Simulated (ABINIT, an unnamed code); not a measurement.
# Cl (Cmce): one GW calculation in two programs, part 2 of 2

At matched settings, how closely do two programs agree for Cl (Cmce)?

ABINIT 10.8.3 and the unnamed code; PBE and many-body steps on it, plane waves. Known limits of the many-body steps: not at the basis limit; coarse k mesh.

So far. Step 3 (Screening, 4×4×2 mesh, 318 bands, screening to 176.9 eV): Local fields lower ε∞ by 19 %. On a Γ-centred mesh this coarse the value itself is usually too large, while a short band sum pulls it down. Step 4 (ABINIT, norm-conserving, Godby-Needs plasmon pole): The gap on the mesh goes from 2.47 eV to 5.62 eV, a correction of +3.15 eV.

### Step 5. The unnamed code, norm-conserving, Godby-Needs plasmon pole

This step: unnamed code; G0W0 on PBE, plane waves, norm-conserving pseudopotentials.

G0W0 replaces the xc potential by the self-energy, built once from these orbitals. Only a window of levels is corrected, while the sums run over the empty bands that the input names.

Contents of input.yaml:

```yaml
crystal:
  lattice:
    - [3.145, -2.25, 0.0]
    - [3.145, 2.25, 0.0]
    - [0.0, 0.0, 8.21]
  atoms:
    - { symbol: Cl, position: [0.87, 0.13, 0.1] }
    - { symbol: Cl, position: [0.63, 0.37, 0.6] }
    - { symbol: Cl, position: [0.13, 0.87, 0.9] }
    - { symbol: Cl, position: [0.37, 0.63, 0.4] }
kpoints:
  mp_grid: { grid: [4, 4, 2] }
hamiltonian:
  xc: pbe
  pseudopotentials: { kind: nc, accuracy: standard }
scf:
  occupations: { method: fixed }
gw:
  n_empty_bands: 304
  ecut_chi: 176.87
  qp_bands: [v2, c2]
  qp_kpoints: [[0.5, 0.5, 0.0], [0.0, 0.0, 0.0]]
  screening: { model: godby_needs }
  pair_densities: pseudo
  plasmon_pole_fit_frequency: 18.2284
basis:
  ecutwfc: 680.28
```

Run with:

```
> dft run input.yaml --threads 4 --pin off --max-ram 14745MiB --backend cpu --events-out ev --progress --plain --runs-dir out
```

Numbers of over 12 decimals in the logs are rounded to 6 here.

The program printed:

```text
Warning: basis.ecutwfc = 680.28 eV is below the records' recommended 789.130201 eV, and the density's cutoff is lower with it unless basis.ecutrho_ratio is high enough to keep the records' density cutoff: compare with a run at a higher cutoff
Engine: dft, aarch64-unknown-linux-gnu
Pseudopotentials: kind: nc
Pseudopotential: Cl, nc, valence charge 7, recommended cutoff 789.130201 eV (normal), Cl.nc.paw (PseudoDojo's, or run here from an input of PseudoDojo's; its table is named by hamiltonian.pseudopotentials.accuracy)
Functional definition: PBE
  parameter kappa = 0.804
  parameter beta = 0.066725
  exchange = pbe_x(kappa = kappa, mu = beta*pi^2/3)
  correlation = pbe_c(beta = beta)
Crystal: 4 atoms, lattice volume = 116.192 Å³
Basis set: ecut = 680.28 eV, 4675 PW (Γ)
Bands: 18, of which v1, the nominal top of the filled ones, is band 14 counted from 1 (13 counted from 0)
Symmetry: 8 space group operations
Space group: Cmce (ITA 64), of the structure as read, at distance tolerance 4.9e-5 Å
k-points: 14 of 32
Non-local potential: Cl, projectors of the file, l = 0: 2, l = 1: 2, l = 2: 2
Initial density: superposition of atomic densities (chi_scale 0.1, normalization cell)
Initial wavefunctions: pseudopotential atomic-orbital guess
Functional: x = pbe(κ = 0.804, μ = 0.219515), c = pbe(β = 0.066725)
SCF iter   1: F=—  HF=-1785.334163 eV  |F-HF|=—  |Δ(HF+E_count)|=         —  Δρ=4.88e-2  dr2=1.47e0  ethr=3.10e-3  ⟨swp⟩=5.0  Hψ=1288  notcnv=0  defer=27
preconditioner: auto → Resta (q_TF=auto, 2.152 Å⁻¹)  ε∞=3.5  [insulator: Δε(μ)=2.917 eV  Ē_g=11.503 eV  n_scr=22 (ndim 8)  ℏωp=18.2 eV  f_vac=0.006  ε∞_Penn≈3.5]
SCF iter   2: F=—  HF=-1784.909743 eV  |F-HF|=—  |Δ(HF+E_count)|=   4.24e-1  Δρ=2.36e-2  dr2=3.59e-1  ethr=3.10e-3  ⟨swp⟩=3.0  Hψ=532  notcnv=0  defer=26
SCF iter   3: F=—  HF=-1784.784222 eV  |F-HF|=—  |Δ(HF+E_count)|=   1.26e-1  Δρ=2.33e-3  dr2=5.49e-3  ethr=1.28e-3  ⟨swp⟩=2.5  Hψ=475  notcnv=0  defer=28
SCF iter   4: F=—  HF=-1784.784468 eV  |F-HF|=—  |Δ(HF+E_count)|=   2.47e-4  Δρ=7.90e-4  dr2=6.35e-4  ethr=1.96e-5  ⟨swp⟩=3.8  Hψ=610  notcnv=0  defer=28
SCF iter   5: F=—  HF=-1784.785032 eV  |F-HF|=—  |Δ(HF+E_count)|=   5.64e-4  Δρ=1.38e-4  dr2=2.19e-5  ethr=2.27e-6  ⟨swp⟩=2.0  Hψ=424  notcnv=0  defer=28
SCF iter   6: F=—  HF=-1784.785046 eV  |F-HF|=—  |Δ(HF+E_count)|=   1.35e-5  Δρ=2.56e-5  dr2=7.24e-7  ethr=7.82e-8  ⟨swp⟩=3.2  Hψ=462  notcnv=0  defer=28
SCF iter   7: F=-1784.785047 eV  HF=-1784.785047 eV  |F-HF|=5.31e-8  |Δ(HF+E_count)|=   1.12e-6  Δρ=6.88e-6  dr2=4.49e-8  ethr=3.57e-10  ⟨swp⟩=10.5  Hψ=1604  notcnv=0
SCF 1 converged in 7 iterations: F = -1784.785047 eV  dr2 = 4.49e-8
NSCF: frozen V_eff on 14 k-points
G₀W₀ screening: q 1/14
[... further progress lines ...]
NSCF: frozen V_eff on 1 k-points
NSCF: frozen V_eff on 1 k-points
SCF converged after 7 iterations
Free energy (F): -1784.785047 eV
Harris-Foulkes:  -1784.785047 eV  (|F-HF|=5.31e-8)
Internal energy: -1784.785047 eV  (E = F + TS)
E sigma→0 (E₀):  -1784.785047 eV
Fermi energy:    0.442960 eV
--- Per-component energies (eV) ---
  E_band       = -148.346693
  E_kinetic    = 602.216531
  E_local      = -1254.635554  (includes V_loc(G=0)·N_el)
  E_nonlocal   = 241.050845
  E_hartree    = 343.166603
  E_xc         = -484.084077
  E_vxc        = -423.310112  (∫ρ·V_xc dr)
  E_ewald      = -1232.499395
  E_smearing   = -0.000000  (= −TS)
  E_closure    = -0.000000  (closes the sum)
  Σ components = -1784.785047   (vs F -1784.785047, Δ=0.00e0)
--- Band table (eV; the first three rows and the last of 14) ---
  k-point 0: bands = [... 10 lower, -0.2572, 0.0405, 0.2967, 0.3869, 2.9121, 3.4743, 7.3595, 7.9612]
  k-point 1: bands = [... 10 lower, -0.2005, -0.2005, 0.3413, 0.3413, 3.1108, 3.1108, 7.9014, 7.9014]
  k-point 2: bands = [... 10 lower, 0.0267, 0.1442, 0.1948, 0.2918, 2.9837, 3.4156, 8.3395, 8.6137]
  k-point 13: bands = [... 10 lower, -0.2580, -0.2580, -0.0138, -0.0138, 3.0183, 3.0183, 9.3778, 9.3778]
--- G₀W₀: ω_p = 18.2284 eV, 32 q-points, 304 empty bands' worth ---
  eigenvalues of the whole cell's RPA ε∞ on this k-mesh (on a slab, of 1 + 4πα/V) = 2.1182, 2.8669, 3.9671; static W/v taken at q = 0 is 0.345585
  GN-PPA: 3658316/12319929 pairs with Re ω̃² < 0 across q-mesh
    ik  band        ε_KS         Σx   Σc(E_QP)       V_xc       Z   E_QP_lin       E_QP  E_QP is
     0    13      0.2967   -19.1831     2.8358   -14.5114  0.7842    -1.5675    -1.5392  root
     0    14      0.3869   -19.3451     2.8259   -14.7080  0.7836    -1.4518    -1.4243  root
     0    15      2.9121    -8.9811    -3.6889   -13.9800  0.7864     4.2326     4.2220  root
     0    16      3.4743    -9.2222    -3.9491   -14.6265  0.7781     4.9426     4.9295  root
    12    13      0.0809   -18.9018     2.8202   -14.3210  0.7813    -1.7057    -1.6798  root
    12    14      0.4430   -19.2833     2.7919   -14.6739  0.7846    -1.4019    -1.3745  root
    12    15      2.9890    -8.9985    -3.7415   -14.1061  0.7845     4.3671     4.3551  root
    12    16      3.1793    -9.0643    -3.7782   -14.2430  0.7830     4.5937     4.5798  root
```

Wall time 2.5 min (4 threads of Arm Neoverse N1, shared host); peak memory 1.5 GiB.

Reading the cycles: dr2 is the Hartree energy of the density residual (eV), the measure of convergence; HF is the Harris–Foulkes estimate of the energy, which meets the free energy F at convergence.

Numbers from this step:

```yaml
g0w0_gap_on_the_points_computed: 5.597 eV
starting_gap_on_the_mesh: 2.469 eV
z_at_the_valence_top: 0.7846
z_at_the_conduction_bottom: 0.7864
k_of_the_valence_top: -0.5, -0.5, 0
k_of_the_conduction_bottom: 0, 0, 0
gap_by_the_linearised_equation: 5.635 eV
```

Against G0W0 in ABINIT (4×4×2 mesh, 318 bands, screening to 176.9 eV, Godby-Needs plasmon pole), the gap moves by −0.024 eV.

### Step 6. The unnamed code, PAW, contour deformation

This step: G0W0 on PBE, plane waves, PAW.

input.yaml, the sections that differ from step 5:

```yaml
hamiltonian:
  xc: pbe
gw:
  n_empty_bands: 304
  ecut_chi: 176.87
  qp_bands: [v2, c2]
  qp_kpoints: [[0.5, 0.5, 0.0], [0.0, 0.0, 0.0]]
  screening: { model: contour_deformation }
# crystal, kpoints, scf: as in step 5
# basis: removed
```

The program printed:

```text
[...]
Crystal: 4 atoms, lattice volume = 116.192 Å³
Basis set: ecut = 420 eV, 2299 PW (Γ)
Bands: 18, of which v1, the nominal top of the filled ones, is band 14 counted from 1 (13 counted from 0)
Symmetry: 8 space group operations
[...]
k-points: 14 of 32
[...]
SCF iter   1: F=—  HF=-4317.903949 eV  |F-HF|=—  |Δ(HF+E_count)|=         —  Δρ=1.56e-3  dr2=1.28e-3  ethr=1.77e-3  ⟨swp⟩=4.8  Hψ=1192  notcnv=0  defer=28
[...]
SCF iter   6: F=-4317.904222 eV  HF=-4317.904222 eV  |F-HF|=3.70e-8  |Δ(HF+E_count)|=   1.29e-7  Δρ=6.65e-6  dr2=6.56e-8  ethr=3.57e-10  ⟨swp⟩=5.9  Hψ=1009  notcnv=0
SCF 1 converged in 6 iterations: F = -4317.904222 eV  dr2 = 6.56e-8
[...]
NSCF: frozen V_eff on 14 k-points
G₀W₀ screening: q 1/14
[... further progress lines ...]
[...]
SCF converged after 6 iterations
Free energy (F): -4317.904222 eV
[...]
Internal energy: -4317.904222 eV  (E = F + TS)
E sigma→0 (E₀):  -4317.904222 eV
Fermi energy:    0.422188 eV
[...]
--- Band table (eV; the first three rows and the last of 14) ---
  k-point 0: bands = [... 10 lower, -0.2757, 0.0216, 0.2759, 0.3659, 2.9134, 3.4802, 7.3533, 7.9555]
  k-point 1: bands = [... 10 lower, -0.2191, -0.2191, 0.3206, 0.3206, 3.1137, 3.1137, 7.8972, 7.8972]
  k-point 2: bands = [... 10 lower, 0.0078, 0.1252, 0.1743, 0.2715, 2.9849, 3.4208, 8.3330, 8.6067]
  k-point 13: bands = [... 10 lower, -0.2765, -0.2765, -0.0339, -0.0339, 3.0213, 3.0213, 9.3663, 9.3663]
--- G₀W₀: contour deformation, 6 samples at zero and on the imaginary axis and 1 off it, 32 q-points, 304 empty bands' worth ---
[...]
`?` marks the rows in doubt; gw_qp.tsv's column doubts and the gw_qp event give each row's grounds
[...]
0    13      0.2759   -21.5198     3.0068   -17.0259  0.7364    -1.3301    -1.2112  root ?
     0    14      0.3659   -21.7388     2.9816   -17.2840  0.7371    -1.2178    -1.1072  root ?
     0    15      2.9134   -11.6069    -3.8937   -16.8606  0.7425     4.3549     4.2734  root
     0    16      3.4802   -11.9352    -4.2910   -17.6401  0.7171     5.0299     4.8941  root ?
    12    13      0.0616   -21.1726     2.9932   -16.7656  0.7291    -1.4688    -1.3521  root ?
    12    14      0.4222   -21.6770     2.9369   -17.2494  0.7408    -1.1756    -1.0684  root ?
    12    15      2.9917   -11.5934    -3.9770   -16.9693  0.7374     4.4856     4.3905  root
    12    16      3.1838   -11.6287    -4.0570   -17.0904  0.7299     4.7007     4.5885  root ?
```

It took 2.5 min on 4 threads; peak memory 1 GiB; 9.6 min of CPU time.

Numbers from this step:

* G0W0 gap on the points computed: 5.342 eV
* starting gap on the mesh: 2.491 eV
* Z at the valence top: 0.7408
* Z at the conduction bottom: 0.7425
* k of the valence top: -0.5, -0.5, 0
* k of the conduction bottom: 0, 0, 0
* gap by the linearised equation: 5.531 eV

Against G0W0 in ABINIT (4×4×2 mesh, 318 bands, screening to 176.9 eV, Godby-Needs plasmon pole), the gap moves by −0.279 eV.

### Step 7. The runs together

Times are wall times on the hardware named with each run, good to a factor of about two.

```csv
run,mesh,bands,screening cutoff (eV),DFT gap (eV),gap on the mesh (eV),direct (eV),ε∞ used,time
"ABINIT, norm-conserving, Godby-Needs plasmon pole",4×4×2,318,176.9,2.469,5.621,5.672,2.81,-
"unnamed code, norm-conserving, Godby-Needs plasmon pole",4×4×2,318,176.87,2.469,5.597,-,2.98,2.5 min
"unnamed code, PAW, contour deformation",4×4×2,318,176.87,2.491,5.342,-,2.97,2.5 min
```

### Step 8. Results

| Property | Result |
| --- | --- |
| ABINIT, norm-conserving, Godby-Needs plasmon pole | 5.621 eV |
| unnamed code, norm-conserving, Godby-Needs plasmon pole | 5.597 eV |
| unnamed code, PAW, contour deformation | 5.342 eV |
| known limits | not at the basis limit; coarse k mesh |

What this shows: unnamed code, norm-conserving, Godby-Needs plasmon pole lies −0.024 eV from ABINIT, norm-conserving, Godby-Needs plasmon pole; the starts differ by +0.0001 eV and the shifts by −0.025 eV. The unnamed code solves the quasiparticle equation for its root while ABINIT linearises it; linearised, the unnamed code gives 5.634 eV, +0.013 eV from ABINIT. The unnamed code, PAW, contour deformation lies −0.279 eV from ABINIT, norm-conserving, Godby-Needs plasmon pole; the starts differ by +0.022 eV and the shifts by −0.301 eV. The unnamed code solves the quasiparticle equation for its root while ABINIT linearises it; linearised, the unnamed code gives 5.530 eV, −0.091 eV from ABINIT. Rows with PAW differ in potentials and in the treatment of core-valence exchange; only pairs with norm-conserving files and the same frequency model test the programs themselves. The unnamed code builds its density on the GW mesh itself and its time holds the whole chain; ABINIT read a density from a denser mesh. Bands and cutoff are finite, so the gap is not at the basis limit. The miss can reach some tenths of an eV and take either sign; the mesh is an error of its own. In the G0W0 runs levels were corrected at 2 k points alone, so a gap called «on the mesh» is the least over those, and an edge elsewhere would be missed. The 4×4×2 mesh is coarse for this cell (its supercell is 15 Å along the shortest edge). The RPA ε∞ on it, from the PBE start, is 2.12, 2.87 and 3.97; such meshes misread the long-range screening, most where the gap is narrow. The program marks a band-edge row as in doubt, so the gap is less sure than its digits.

[Paths, hosts, dates, memory and timing lines, banners, echoed tables and standing remarks are left out of the program output.]

[Logs are printed without paths, hosts, clocks, repeated set-up lines and the standing remarks that a program may print on its own settings, such as how far it seeks lower states.]

[Runs of the session that timed out or met a known fault of the program may be left out.]

[Hosts, paths, dates, database ids (printed as entryN), source tags and the programs' standing remarks are cut or masked in the printed files.]

[G0W0 gaps are taken among the corrected bands and points alone; a level outside them can change the order at an edge.]

[Where the unnamed code stands beside ABINIT at settings called matched, ABINIT's density can come from a denser mesh and the files from another edition; pairs whose starting gaps differed by over 0.03 eV were left out, so agreement reads better than it is.]
